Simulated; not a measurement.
# The complex V_Ga-Bi_N in GaN (F-43m) at charge −3, part 2 of 2

One charge state (−3) of a complex in GaN (F-43m), run in a cell of 54 host atoms with 1 site emptied and Bi put on another atom's site.

Plane-wave PAW DFT, r2SCAN; relaxation and single points of a defect supercell at fixed charge in a uniform background.

So far: The starting structure; Relaxing the atoms, r2SCAN.

## 3. Single point

Level of this step: plane-wave PAW DFT, r2SCAN; single point of a charged defect supercell on the structure relaxed with r2SCAN; PAW set soft_1.

This run also reports how far each state near the gap is spread, and the spin density at the nuclei.

Input file qm3_M2.point/input.yaml:

```yaml
crystal:
  checkpoint: "../qm3_M2.relax.run"
  host: checkpoint
total_charge: -3
basis:
  ecutwfc: 500
  xc_grid: 2
hamiltonian:
  xc: r2scan
  pseudopotentials: { kind: paw, paw: { folder: soft_1 } }
kpoints:
  mp_grid: { grid: [2, 2, 2], shift: [0.5, 0.5, 0.5] }
magnetization:
  spin_polarized: true
  initial_magnetization: 2
  spin_locking: { lock_magnetization: hard }
scf:
  occupations: { method: fixed }
  max_iter: 80
output:
  forces: true
  eigenvalues: true
  charged_corrections:
    epsilon: 6.0
    static_epsilon: 10.56
    defect_position: [0.375, 0.541667, 0.708333]
  eigenstates: { localisation: true }
  populations: true
  efg: {}
  band_densities: [{ bands: [v1, v1] }, { bands: [c1, c1] }]
  write_density: true
  write_potential: true
  volumetric_format: npy
checkpoint:
  read: "../qm3_M2.relax.run"
  write: "../qm3_M2.point.run"
  compress: false
  write_wavefunctions: false
  write_every: 100000
```

On the command line:

```bash
$ dft run input.yaml --threads 4 --pin off --max-ram 15073MiB --backend cpu --events-out ev --progress --plain --runs-dir out
```

Numbers of over 12 decimals in the logs are rounded to 6 here.

The log of the run:

```text
[...]
crystal.checkpoint: the structure is that of <dir>, a `relax` run, at its step 8: its result, under r2scan at a charge of -3 e; 53 atoms read, 0 with a starting moment; crystal.structure_sha256 for this input is
Bi: output.efg is read without spin–orbit coupling, which moves field gradients at and beside such atoms by some per cent and up to a factor of two; PAW files take it under magnetization.noncollinear and magnetization.spin_orbit
[...]
Crystal: 53 atoms, lattice volume = 614.353 Å³
Basis set: ecut = 500 eV, 15593 PW (Γ), exchange–correlation on 144×144×144 points (8 copies of the dense FFT grid, shifted against one another)
Bands: 297, of which v1, the nominal top of the filled ones, is band 243 counted from 1 (242 counted from 0)
Symmetry: 1 space group operations
[...]
k-points: 4 of 8 (time reversal used)
[...]
Stability of the state it starts from, as read at its close in the collinear treatment: not read, because the mixer in use, unlike msr1, does not test its closes by its own steps (another_mixer); its run was given moments
Starting moments: Σ|m| = 2 μB on 53 of 53 sites; this step starts from the density that it was given
[...]
SCF iter   1: F=—  HF=-120955.772653 eV  |F-HF|=—  |Δ(HF+E_count)|=         —  Δρ=6.37e-7 (↑6.37e-7 ↓6.26e-7)  dr2=7.81e-9  dr2_τ=4.15e-11  dr2_m=1.71e-11  M=2.000 μB ∫|m|=2.102 μB  β_m=1.20  ethr=5.09e-12  ⟨swp⟩=3.0  Hψ=5862  notcnv=0
[...]
SCF iter   2: F=-120955.772653 eV  HF=-120955.772653 eV  |F-HF|=4.86e-9  |Δ(HF+E_count)|=   4.58e-9  Δρ=4.99e-7 (↑4.99e-7 ↓4.99e-7)  dr2=4.98e-9  dr2_τ=2.42e-11  dr2_m=3.16e-12  M=2.000 μB ∫|m|=2.102 μB  ethr=1.61e-12  ⟨swp⟩=5.8  Hψ=10447  notcnv=0
SCF 1 converged in 2 iterations: F = -120955.772653 eV  dr2 = 4.98e-9
[...]
this state was not tested for a lower state beside it, because the mixer in use, unlike msr1, does not test its closes by its own steps (another_mixer; see scf.mixing.algorithm and scf.lower_state_search)
SCF converged after 2 iterations
Magnetization: 2.0000 μB (244.0000 up, 242.0000 down)
Absolute magnetization: 2.0812 μB (∫|ρ↑−ρ↓|, with the PAW one-centre terms)
[...]
Per-site moments (μB) at R_I (Å): [(0.00420739, 0.801596), (0.013535, 0.805364), (0.00398345, 0.801800), [... 50 left out ...]
Free energy (F): -120955.772653 eV
[...]
Internal energy: -120955.772653 eV  (E = F + TS)
E sigma→0 (E₀):  -120955.772653 eV
Fermi energy:    12.683626 (↑ 13.536601, ↓ 11.830650) eV
[...]
--- Forces (eV/Å), atoms counted from 1 ---
  atom   1  Ga     0.00447204     0.00305880     0.00397302
  atom   2  N     -0.00059003    -0.00669504    -0.00089353
  [... 10 atoms left out ...]
  atom  13  Ga    -0.00560350    -0.00847424    -0.00073012
  [... 4 atoms left out ...]
  atom  18  N      0.00814345    -0.00444452    -0.00279452
  [... 6 atoms left out ...]
  atom  25  Ga    -0.00509358    -0.00301099     0.00918703
  [... 3 atoms left out ...]
  atom  29  Ga    -0.00153231     0.00051684    -0.00327258
  atom  30  Bi    -0.00125700     0.00934597    -0.00659062
  atom  31  Ga    -0.00330623     0.00881502     0.00236261
  [... 2 atoms left out ...]
  atom  34  N     -0.00936289    -0.00263926     0.01097275
  atom  35  N     -0.00607570    -0.00031442    -0.00169126
  [... 10 atoms left out ...]
  atom  46  Ga     0.00454107     0.00087640    -0.00975882
  [... 5 atoms left out ...]
  atom  52  Ga     0.00741220     0.00767107    -0.00389570
  [... 1 atom left out ...]
  max |Σ_I F_I| component: 9.11e-4 eV/Å
--- PAW observables at the nuclei: V_zz in 10²¹ V/m², potentials from the cell's mean, atoms counted from 1 ---
  [... 24 lines on atoms farther from the defect left out ...]
  atom  13  Ga V_zz =    -4.035470   η = 0.4879   by run symmetry: allowed
            electrostatic potential = -4135.681881 V   contact ρ = 191346.765156 e/Å³   contact ρ_s (e/Å³): all electrons +0.416061, valence +0.408786
  [... 8 lines on atoms farther from the defect left out ...]
  atom  18  N  V_zz =    -3.346109   η = 0.0287   by run symmetry: allowed
[...]
atom  25  Ga V_zz =    -4.027648   η = 0.7531   by run symmetry: allowed
[...]
atom  29  Ga V_zz =    +3.715276   η = 0.9287   by run symmetry: allowed
[...]
atom  30  Bi V_zz =   +72.539513   η = 0.1328   by run symmetry: allowed
[...]
atom  31  Ga V_zz =    -3.711669   η = 0.4520   by run symmetry: allowed
[...]
atom  34  N  V_zz =    -3.336196   η = 0.0294   by run symmetry: allowed
[...]
atom  35  N  V_zz =    -2.878772   η = 0.0642   by run symmetry: allowed
[...]
atom  46  Ga V_zz =    -4.015690   η = 0.7584   by run symmetry: allowed
[...]
atom  52  Ga V_zz =    -3.695001   η = 0.4523   by run symmetry: allowed
[...]
--- Charged-cell corrections in eV (Makov–Payne, q = -3.000 e, ε = 6.000 of the electrons, 10.560 with the ions) ---
[...]
E_corr1          = +3.669272  (monopole, q²α_M/2εL)
  F Makov-Payne    = n/a  (the rows are of the electrons' constant alone; dft place-levels tells what screens the charge)
[...]
--- Band table (eV; the first three rows and the last of 8) ---
[...]
[... further k-points left out ...]
--- Löwdin populations: 53 sites ---
  site symbol       q [e]    m [muB]
     0     Ga     12.2131     0.0184
     1      N      5.8345     0.0150
  [... 10 atoms left out ...]
    12     Ga     12.2247     0.0117
  [... 4 atoms left out ...]
    17      N      5.8810     0.1420
  [... 6 atoms left out ...]
    24     Ga     12.5543     0.0848
  [... 3 atoms left out ...]
    28     Ga     12.5450     0.1151
    29     Bi     14.4491     0.2027
    30     Ga     12.2239     0.0114
  [... 2 atoms left out ...]
    33      N      5.8809     0.1423
    34      N      5.8736     0.1520
  [... 10 atoms left out ...]
    45     Ga     12.5544     0.0845
  [... 5 atoms left out ...]
    51     Ga     12.2239     0.0114
  [... 1 atom left out ...]
  spilling = 0.001968 (of n_electrons = 486.000000)
--- Band densities, each state counted as filled ---
  window                                       electrons  max residual (eV)  cut levels
  bands: [v1, v1]                    1.000000 + 1.000000             1.3e-5           0
  bands: [c1, c1]                    1.000000 + 1.000000             9.7e-6           0
```

Wall time 1.7 min (4 threads of Arm Neoverse V2, shared host); peak memory 4.7 GiB.

From eigenstates.tsv, first k-point; energies on the run's zero. The participation number counts the atoms that a state is spread over, of 53; bands count from 0.

| spin | band | energy (eV) | occupation | participation | largest share on | share |
| --- | --- | --- | --- | --- | --- | --- |
| down | 236 | 9.281 | 1.00 | 11.4 | N35 | 0.24 |
| down | 237 | 9.349 | 1.00 | 28.4 | N10 | 0.05 |
| down | 238 | 9.460 | 1.00 | 30.6 | N35 | 0.08 |
| down | 239 | 9.652 | 1.00 | 10.4 | N18 | 0.19 |
| down | 240 | 11.389 | 1.00 | 10.9 | Bi30 | 0.19 |
| down | 241 | 11.831 | 1.00 | 10.1 | Bi30 | 0.21 |
| down | 242 | 12.336 | 0.00 | 11.0 | Bi30 | 0.18 |
| down | 243 | 12.720 | 0.00 | 50.3 | N35 | 0.03 |
| down | 244 | 14.231 | 0.00 | 47.7 | Ga25 | 0.04 |
| down | 245 | 14.249 | 0.00 | 46.5 | Ga36 | 0.03 |
| down | 246 | 14.293 | 0.00 | 48.2 | Ga29 | 0.04 |
| up | 238 | 9.403 | 1.00 | 31.6 | N35 | 0.06 |
| up | 239 | 9.509 | 1.00 | 14.9 | N18 | 0.14 |
| up | 240 | 11.120 | 1.00 | 10.0 | Bi30 | 0.20 |
| up | 241 | 11.597 | 1.00 | 9.9 | Bi30 | 0.22 |
| up | 242 | 11.758 | 1.00 | 10.1 | Bi30 | 0.19 |
| up | 243 | 12.595 | 1.00 | 51.1 | N10 | 0.03 |
| up | 244 | 14.111 | 0.00 | 46.2 | Ga25 | 0.04 |
| up | 245 | 14.117 | 0.00 | 46.3 | Ga36 | 0.04 |
| up | 246 | 14.193 | 0.00 | 47.6 | Ga29 | 0.04 |
| up | 247 | 14.272 | 0.00 | 47.6 | N10 | 0.03 |
| up | 248 | 14.653 | 0.00 | 41.9 | Ga29 | 0.06 |

Under r2SCAN at the first k-point of a 2×2×2 shifted mesh, the highest filled state is spin up, spread over 51 of 53 atoms, and the lowest empty one, 0.26 eV below it, is spin down, spread over 11 of 53 atoms.

Valence electrons by atom (Löwdin), nearest atoms first, with the excess over far atoms of the same element, which can also hold differences between inequivalent host sites (the log counts sites from 0):

| atom | distance from the centre (Å) | electrons | excess |
| --- | --- | --- | --- |
| Bi30 | 0.10 | 14.449 | - |
| Ga25 | 2.51 | 12.554 | 0.338 |
| Ga46 | 2.51 | 12.554 | 0.338 |
| Ga29 | 2.52 | 12.545 | 0.329 |
| N35 | 2.61 | 5.874 | 0.036 |
| N18 | 2.63 | 5.881 | 0.043 |
| N34 | 2.63 | 5.881 | 0.043 |
| Ga31 | 3.32 | 12.224 | 0.008 |

The largest moments in the atoms' spheres: N35 0.12, Bi30 0.11, N34 0.11, N18 0.11, N20 0.06, N41 0.06 μB.

Contact couplings A = (2/3) μ0 ge μB gN μN ρs / (2S h), for each element's most abundant magnetic isotope:

| atom | isotope | distance from the centre (Å) | contact spin density (e/Å³) | A (MHz) |
| --- | --- | --- | --- | --- |
| Bi30 | 209Bi | 0.10 | 109 | 5881.3 |
| Ga29 | 69Ga | 2.52 | 2.00 | 159.8 |
| Ga1 | 69Ga | 5.09 | 1.18 | 94.3 |
| Ga38 | 69Ga | 5.09 | 1.18 | 94.3 |
| Ga3 | 69Ga | 5.09 | 1.14 | 90.8 |
| Ga25 | 69Ga | 2.51 | 1.11 | 88.8 |
| Ga46 | 69Ga | 2.51 | 1.11 | 88.1 |
| Ga36 | 69Ga | 4.59 | 1.08 | 86.5 |
| Ga40 | 69Ga | 4.60 | 0.936 | 74.6 |
| Ga19 | 69Ga | 4.60 | 0.935 | 74.6 |

Spin density in the bc plane at fractional x = 0.375, through the centre, with atoms of Ga and N and Bi within 0.45 Å of it.

Ten even steps from '_' (-0.02 e/Å³) to '@' (0.13 e/Å³), each cell a mean:
```
......................................................
..............::::::::................................
..............::------::..............................
............::::------::..............::..............
::::----......::------..__..::::....::++++::::::......
..----++--....::====--..__::::::--::..==@@++::::......
....::::--....::--==--::__::--__::==....==++::........
..................::--::....::__..++==....::..........
....................::::........::++++::..............
..............................::------::..............
......................................................
......................................................
....::................::............::++**--..........
....::::..............::::............==%%++::........
......................::::..............::::::........
..........................................::::::......
............................................::::......
......................................................
......................................................
..::..................................................
..----..................................::............
..::::==--..............................::::..........
....::====................................::..........
........::............................................
```
Columns run along b (9.5 Å), rows up along c (9.5 Å). Atoms in or near the plane, at fractional coordinates: Ga at (0.00, 0.00), N at (0.09, 0.08), Ga at (0.99, 0.33), N at (0.08, 0.42), Ga at (0.99, 0.67), N at (0.08, 0.75), Ga at (0.33, 0.01), N at (0.41, 0.09), Ga at (0.33, 0.34), N at (0.41, 0.41), Ga at (0.33, 0.66), Bi at (0.55, 0.70), Ga at (0.66, 0.00), N at (0.75, 0.08) and more.

Electrostatic potential energy in the bc plane at fractional x = 0.375, through the centre, with atoms of Ga and N and Bi within 0.45 Å of it. With pseudopotentials it is smooth inside the atoms' cores, unlike the true potential.

Ten even steps from '0' (-32 eV) to '9' (38 eV), each cell a mean:
```
974566558964566569964566569
764566655654566555764566545
444566665545566665445566665
544566666655555566544566666
521256666665311356631156666
520035555654100025652025445
442124455455200002565334566
855555479755400000466665589
964565569964541000356666569
754566545764555322456666545
445566655445566555566666665
544566666555666666666666666
521356556521466666644566666
520035445520045545531145445
443134566442135466542024466
855555589855555589854445589
964565569964566569974566569
754566545654566545764566555
445566665445566665445566665
544566666544566666544566666
521256556520256666521356666
530035444530035445520035545
443124466544235466543134456
855555479855555589855555579
```
Columns run along b (9.5 Å; values clipped at the 3rd and 97th percentile), rows up along c (9.5 Å). Atoms in or near the plane, at fractional coordinates: Ga at (0.00, 0.00), N at (0.09, 0.08), Ga at (0.99, 0.33), N at (0.08, 0.42), Ga at (0.99, 0.67), N at (0.08, 0.75), Ga at (0.33, 0.01), N at (0.41, 0.09), Ga at (0.33, 0.34), N at (0.41, 0.41), Ga at (0.33, 0.66), Bi at (0.55, 0.70), Ga at (0.66, 0.00), N at (0.75, 0.08) and more.

Valence density in the bc plane at fractional x = 0.375, through the centre, with atoms of Ga and N and Bi within 0.45 Å of it. It is the smooth field of the valence electrons, not physical close to the nuclei.

Ten steps, logarithmic in the rise over the least value, from '0' (0 e/Å³) to '9' (12 e/Å³), each cell a mean:
```
963222248863222369963222359
653111124543211125653111125
343200012233221112343210012
444310001123332112355421012
466532111123455422356642112
457753222223578753246654332
445654444323578875234554455
744444468643368886322333489
963222369953346776311112369
653111135653223454310000125
343200012343211222221000012
454310012444311112233210012
466532112456531112345431112
467653223467653222356653223
445654455446654455446664455
743443489744443479844554479
963222369963222369963333369
653110125653111125653211135
343200012443210012343210012
444320012455320012454320012
466542112466642112466532112
357753333356653323457753222
445654456445554455445654455
844443469843333479844443479
```
Columns run along b (9.5 Å), rows up along c (9.5 Å). Atoms in or near the plane, at fractional coordinates: Ga at (0.00, 0.00), N at (0.09, 0.08), Ga at (0.99, 0.33), N at (0.08, 0.42), Ga at (0.99, 0.67), N at (0.08, 0.75), Ga at (0.33, 0.01), N at (0.41, 0.09), Ga at (0.33, 0.34), N at (0.41, 0.41), Ga at (0.33, 0.66), Bi at (0.55, 0.70), Ga at (0.66, 0.00), N at (0.75, 0.08) and more.

From the caveats of place-levels on the r2SCAN run of this state at a 2×2×2 shifted mesh, each cut to its opening words:

- charge −3 (2 μB): how wide its charge is, is not read beside other atoms or cores, and a band state would take no correction
- charge −3 (2 μB): its alignment with the host at atomic sites is doubtful: the mean over the far sites moves by +0.0513 eV from their farther parts to their nearer, more than [...]
- charge −3 (2 μB): its displacements don't fall off away from the defect: farther atoms stand 0.028 Å off the host's places
- charge −3 (2 μB): its moments are held at its close (magnetization.spin_locking), by a field of 0.875 eV a Bohr magneton, and its energy and levels are of the state that this [...]
- charge −3 (2 μB): filled levels lie above empty ones at the fixed electron count
- charge −3 (2 μB): flagged: stability check not made

## 4. Outcome

- charge: −3
- total moment: 2.00 μB, locked in the input
- energy over the lowest state of this charge, uncorrected: 1.41 eV
- energy gained in the first finished relaxation of this state as set up: 14.57 eV, from the randomly displaced start
- largest displacement from the ideal sites: 1.07 Å
- atoms nearest to the centre: Bi 0.10, Ga 2.51, Ga 2.51, Ga 2.52, N 2.61, N 2.63, N 2.63 Å
- highest filled state at the first k-point: spin up, spread over 51 of 53 atoms
- lowest empty state at the first k-point: 0.26 eV below it, spin down, spread over 11 of 53 atoms

At charge −3 the cell relaxes by 14.57 eV from its start (a figure that depends in part on that start) in its first finished relaxation; after the last one (r2SCAN) atoms stand up to 1.07 Å from the ideal sites; at the first k-point the highest filled state is spread over 51 of 53 atoms and the lowest empty one lies 0.26 eV below it. place-levels (r2SCAN) holds charge −3 at 0 μB (lowest) and 2 μB (1.16 eV over the lowest), and puts (−2/−3) at 2.17 eV (with band filling) (no change of the lowest state) above the valence top, with a gap of 2.17 eV. Another run of this charge, with another spin or start, lies 1.41 eV lower under r2SCAN at a 2×2×2 shifted mesh, so this is not the ground state. The energy fell by 14.574 eV from the randomly displaced start; against the sites as typed, Bi30 ends farthest off, by 1.07 Å, once the mean shift is taken out. Under r2SCAN the spin or a carrier reads as spread out; as far as it is, those hyperfine couplings shrink as the cell grows and aren't those of a centre alone. What this leaves open: r2SCAN makes the gap too small and tends to spread out bound carriers; spin–orbit coupling, which can matter with heavy atoms, is left out.

[Logs are printed without paths, hosts, clocks, repeated set-up lines and the standing remarks that a program may print on its own settings, such as how far it seeks lower states.]

[Hosts, paths, dates, database ids (printed as entryN), source tags and the programs' standing remarks are cut or masked in the printed files.]

[A defect's name tells the site on which it was built; relaxed atoms can leave that site.]

[For some hosts the program warned that the k-mesh of the response run may be too coarse for force constants and the static dielectric constant; such warnings are not shown here.]
